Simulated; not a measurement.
# TiAl2O5 (Cmcm): Sn_Ti, q = +1, part 3 of 3

Wanted: the geometry of Sn_Ti at charge +1 in TiAl2O5 (Cmcm), and the states that it brings. We take a cell of 96 host atoms with 1 Ti taken out and 1 Sn put in.

Plane-wave PAW DFT, LDA; relaxation and single points of a defect supercell at fixed charge in a uniform background.

So far. Step 3 (Single point on the relaxed structure): Under LDA at the zone centre alone, the highest filled state is spin up, spread over 53 of 96 atoms, and the lowest empty one, 0.06 eV above it, is spin down, spread over 51 of 96 atoms.

## Step 4: A variation

Level of this step: plane-wave PAW DFT, LDA; relaxation of a defect supercell at fixed charge, one choice changed.

The first relaxation is repeated from another random start, with a change in its input.

The input, qp1_M1.try1/input.yaml:

```yaml
crystal:
  lattice:
    - [-10.72172113, 0.0, 0.0]
    - [3.57390704, -9.27001455, 0.0]
    - [0.0, 0.0, 9.54202632]
  atoms:
    - { symbol: Ti, position: [0.10454688, 0.31364065, 0.25] }
    - { symbol: Ti, position: [0.22878645, 0.18635935, 0.75] }
[... 1 atom line left out ...]
    - { symbol: Al, position: [0.21348341, 0.14045022, 0.05644929] }
[... 8 atom lines left out ...]
    - { symbol: O, position: [0.24476277, 0.23428832, 0.25] }
[... 19 atom lines left out ...]
    - { symbol: Sn, position: [0.43788022, 0.31364065, 0.25] }
[... 1 atom line left out ...]
    - { symbol: Al, position: [0.45318326, 0.35954978, 0.94355071] }
    - { symbol: Al, position: [0.54681674, 0.14045022, 0.05644929] }
    - { symbol: Al, position: [0.45318326, 0.35954978, 0.55644929] }
    - { symbol: Al, position: [0.54681674, 0.14045022, 0.44355071] }
    - { symbol: O, position: [0.39578768, 0.18736305, 0.06644794] }
[... 2 atom lines left out ...]
    - { symbol: O, position: [0.39578768, 0.18736305, 0.43355206] }
    - { symbol: O, position: [0.48500694, 0.45502082, 0.11767617] }
[... 1 atom line left out ...]
    - { symbol: O, position: [0.57809611, 0.23428832, 0.25] }
[... 1 atom line left out ...]
    - { symbol: O, position: [0.48500694, 0.45502082, 0.38232383] }
[... 48 atom lines left out ...]
    - { symbol: O, position: [0.84832639, 0.54497918, 0.61767617] }
  host:
    repeats: [3, 2, 1]
    atoms:
      - { symbol: Ti, position: [0.31364065, 0.6272813, 0.25] }
      - { symbol: Ti, position: [0.68635935, 0.3727187, 0.75] }
      # ... 14 more atoms of the perfect host
total_charge: 1
basis:
  ecutwfc: 420
  xc_grid: 2
hamiltonian:
  xc: lda
kpoints:
  mp_grid: { grid: [1, 1, 1] }
magnetization:
  spin_polarized: true
  initial_magnetization: 3
  spin_locking: { lock_magnetization: hard }
scf:
  occupations: { method: fixed }
  max_iter: 60
output:
  forces: true
  charged_corrections:
    epsilon: [4.01, 4.02, 4.4]
    static_epsilon: [10.08, 9.29, 21.4]
    defect_position: [0.438488, 0.315463, 0.25]
relax:
  f_tol: 0.02
  max_steps: 40
  random_displacement: { amplitude: 0.08, seed: 4353 }
```

Command:

```sh
> dft run input.yaml --threads 4 --pin off --max-ram 6594MiB --backend cpu --events-out ev --progress --plain --runs-dir out
```

Numbers of over 12 decimals in the logs are rounded to 6 here.

The program printed:

```text
[...]
Crystal: 96 atoms, lattice volume = 948.387 Å³
Basis set: ecut = 420 eV, 18519 PW (Γ), exchange–correlation on 144×144×128 points (8 copies of the dense FFT grid, shifted against one another)
Bands: 386, of which v1, the nominal top of the filled ones, is band 289 counted from 1 (288 counted from 0)
Symmetry: 1 space group operations
k-points: 1
[...]
Starting moments: Σ|m| = 3 μB on 96 of 96 sites
[...]
SCF iter   1: F=—  HF=-78640.102027 eV  |F-HF|=—  |Δ(HF+E_count)|=         —  Δρ=4.89e-2 (↑4.89e-2 ↓4.72e-2)  dr2=1.26e2  dr2_m=2.06e-1  M=3.000 μB ∫|m|=3.044 μB  β_m=0.30  ethr=3.10e-3  ⟨swp⟩=5.0  Hψ=2307  notcnv=0  defer=182
[...]
SCF iter  21: F=-78600.837027 eV  HF=-78600.837027 eV  |F-HF|=1.77e-7  |Δ(HF+E_count)|=   8.70e-8  Δρ=4.30e-6 (↑3.10e-6 ↓4.30e-6)  dr2=3.55e-7  dr2_m=4.48e-8  M=3.000 μB ∫|m|=3.145 μB  ethr=1.81e-10  ⟨swp⟩=2.0  Hψ=1356  notcnv=0
SCF 1 converged in 21 iterations: F = -78600.837027 eV  dr2 = 3.55e-7
[...]
relax step   1: F+E_penalty+E_count = -78600.83702676 eV  Δ(F+E_penalty+E_count) = +0.000e0 eV  max|allowed force component| = 4.999e0 eV/Å  Δτ_max = 0.0000 Å  (21 SCF iters, dr2 threshold 1.00e-5 eV, accepted)
[...]
relax step   2: F+E_penalty+E_count = -78604.77197674 eV  Δ(F+E_penalty+E_count) = -3.935e0 eV  max|allowed force component| = 1.960e0 eV/Å  Δτ_max = 0.0801 Å  (13 SCF iters, dr2 threshold 1.00e-4 eV, accepted)
[...]
relax step   5: F+E_penalty+E_count = -78606.89355323 eV  Δ(F+E_penalty+E_count) = -2.125e-3 eV  max|allowed force component| = 9.067e-2 eV/Å  Δτ_max = 0.0102 Å  (13 SCF iters, dr2 threshold 4.89e-7 eV, accepted)
[...]
relax step   9: F+E_penalty+E_count = -78606.89580021 eV  Δ(F+E_penalty+E_count) = -1.509e-4 eV  max|allowed force component| = 9.220e-3 eV/Å  Δτ_max = 0.0029 Å  (11 SCF iters, accepted)
NSCF: frozen V_eff on 1 k-points
[...]
SCF converged after 11 iterations
[...]
Magnetization: 3.0000 μB (290.0000 up, 287.0000 down)
Absolute magnetization: 3.1464 μB (∫|ρ↑−ρ↓|, with the PAW one-centre terms)
[...]
Per-site moments (μB) at R_I (Å): [(0.026079, 0.751577), (0.068214, 0.756241), (6.910091849958283e-5, 0.745931), [... 93 left out ...]
Free energy (F): -78606.895800 eV
[...]
Internal energy: -78606.895800 eV  (E = F + TS)
E sigma→0 (E₀):  -78606.895800 eV
Fermi energy:    8.492839 (↑ 10.142320, ↓ 6.780382) eV
[...]
--- Forces (eV/Å), atoms counted from 1 ---
  atom   1  Ti     0.00260688     0.00011197    -0.00160623
  atom   2  Ti    -0.00201144    -0.00551496    -0.00052343
  [... 10 atoms left out ...]
  atom  13  O     -0.00264007    -0.00066102     0.00050717
  [... 19 atoms left out ...]
  atom  33  Sn    -0.00108436     0.00494826    -0.00072643
  [... 1 atom left out ...]
  atom  35  Al     0.00038464    -0.00502488    -0.00304727
  atom  36  Al     0.00326191     0.00293500     0.00194743
  atom  37  Al     0.00118548    -0.00375882    -0.00022059
  [... 1 atom left out ...]
  atom  39  O     -0.00145482    -0.00013921    -0.00112091
  [... 2 atoms left out ...]
  atom  42  O     -0.00158518    -0.00063681     0.00317146
  atom  43  O      0.00212520    -0.00147841    -0.00174784
  [... 1 atom left out ...]
  atom  45  O     -0.00098194    -0.00288607     0.00027026
  [... 1 atom left out ...]
  atom  47  O      0.00202366    -0.00252618     0.00562166
  [... 49 atoms left out ...]
  max |Σ_I F_I| component: 2.66e-5 eV/Å
[...]
--- Band table (eV) ---
[...]
--- Relaxed structure (9 steps of the walk, 9 accepted, 0 SCFs on fresh bases) ---
  F+E_penalty+E_count = -78606.89580021 eV   max|allowed force component| = 9.220e-3 eV/Å
  atoms:
    - { symbol: Ti, position: [0.101922, 0.313184, 0.250835] }
    - { symbol: Ti, position: [0.228281, 0.186821, 0.750831] }
    [... 10 atoms left out ...]
    - { symbol: O, position: [0.235394, 0.227262, 0.250810] }
    [... 19 atoms left out ...]
    - { symbol: Sn, position: [0.437472, 0.311732, 0.250832] }
    [... 1 atom left out ...]
    - { symbol: Al, position: [0.453355, 0.361477, 0.937593] }
    - { symbol: Al, position: [0.548694, 0.138761, 0.056130] }
    - { symbol: Al, position: [0.453350, 0.361495, 0.564082] }
    [... 1 atom left out ...]
    - { symbol: O, position: [0.394512, 0.184150, 0.068285] }
    [... 2 atoms left out ...]
    - { symbol: O, position: [0.394501, 0.184142, 0.433347] }
    - { symbol: O, position: [0.487925, 0.460315, 0.106287] }
    [... 1 atom left out ...]
    - { symbol: O, position: [0.583267, 0.227534, 0.250828] }
    [... 1 atom left out ...]
    - { symbol: O, position: [0.487921, 0.460328, 0.395359] }
    [... 49 atoms left out ...]
```

The job ended after 4.2 min (4 threads of Arm Neoverse V1, shared host; peak memory 2.2 GiB; 16 min of CPU time).

The change under test: higher spin. Keys that steer the run, such as step limits, occupations and the start, can differ too, as the input shows.

The steps of the relaxation:

```
step  energy less that of the first step (eV)  largest force component (eV/Å)
   1                                   0.0000                          4.9995
   2                                  -3.9349                          1.9599
   3                                  -6.0227                          0.2733
   4                                  -6.0544                          0.0884
   5                                  -6.0565                          0.0907
   6                                  -6.0580                          0.0346
   7                                  -6.0584                          0.0459
   8                                  -6.0586                          0.0203
   9                                  -6.0588                          0.0092
```

The atoms that moved most (Å, from the sites as typed, ahead of the random displacement, the mean shift of all atoms taken out):

```
atom      dx      dy      dz  length
 O43  -0.012  -0.047  -0.117   0.126
 O47  -0.012  -0.048   0.116   0.126
 O45  -0.079   0.064   0.000   0.102
 O13   0.076   0.067   0.000   0.101
Ti50  -0.001  -0.084   0.000   0.084
Al37   0.005  -0.016   0.065   0.067
Al35   0.005  -0.016  -0.065   0.067
 O64   0.003  -0.019   0.052   0.056
```

With the change (higher spin) the relaxation ends 3.276 eV above the first.

From the caveats of place-levels on the LDA run of this state at the zone centre alone, each cut to its opening words:

- charge +1 (1 μB): how wide its charge is, is not read beside other atoms or cores, and a band state would take no correction
- charge +1 (1 μB): its only k-point is the zone centre, where a defect's energies can be off by tenths of an eV or more
- charge +1 (1 μB): a band-filling correction moves a carrier to the host's band edge, which changes its energy by -0.071 eV
- charge +1 (1 μB): its displacements don't fall off away from the defect: farther atoms stand 0.018 Å off the host's places
- charge +1 (1 μB): flagged: stability check not made

The relaxation ends 63 meV an atom lower than the displaced start, with a largest force component of 0.0092 eV/Å.

## Step 5: Results

* charge: +1
* total moment: 1.00 μB, locked in the input
* energy gained in the first finished relaxation of this state as set up: 6.84 eV, from the randomly displaced start
* largest displacement from the ideal sites: 0.12 Å
* neighbours of Sn33: O 1.94, O 1.94, O 2.03, O 2.03, O 2.11, O 2.11 Å
* move of Sn33 off its site: 0.01 Å
* highest filled state at the first k-point: spin up, spread over 53 of 96 atoms
* lowest empty state at the first k-point: 0.06 eV above it, spin down, spread over 51 of 96 atoms
* largest moment in an atom's sphere: 0.04 μB on O60; 1 other comes within a tenth of that

In words: At charge +1 the cell relaxes by 6.84 eV from its start (a figure that depends in part on that start) in its first finished relaxation; after the last one (LDA) atoms stand up to 0.12 Å from the ideal sites; at the first k-point the highest filled state is spread over 53 of 96 atoms and the lowest empty one lies 0.06 eV above it. place-levels (LDA) holds charge +1 at 1 μB, and puts (+1/0) at 0.00 eV (with band filling) above the valence top, with a gap of 3.01 eV. The energy fell by 6.842 eV from the randomly displaced start; against the sites as typed, O47 ends farthest off, by 0.12 Å, once the mean shift is taken out. Under LDA at the zone centre alone, the place-levels run that reads this state adds a band-filling term of -0.07 eV, which it does where it finds carriers beyond a band edge of the host. Under LDA the spin or a carrier reads as spread out; as far as it is, those hyperfine couplings shrink as the cell grows and aren't those of a centre alone. With the change (higher spin) the relaxation ends 3.276 eV above the first. Keep in mind: sampling at the zone centre alone can move energies of charged and open-shell states by tenths of an eV or more in cells of this size; LDA makes the gap too small and tends to spread out bound carriers; spin–orbit coupling, which can matter with heavy atoms, is left out.

[Logs are printed without paths, hosts, clocks, repeated set-up lines and the standing remarks that a program may print on its own settings, such as how far it seeks lower states.]

[Hosts, paths, dates, database ids (printed as entryN), source tags and the programs' standing remarks are cut or masked in the printed files.]

[A defect's name tells the site on which it was built; relaxed atoms can leave that site.]

[For some hosts the program warned that the k-mesh of the response run may be too coarse for force constants and the static dielectric constant; such warnings are not shown here.]
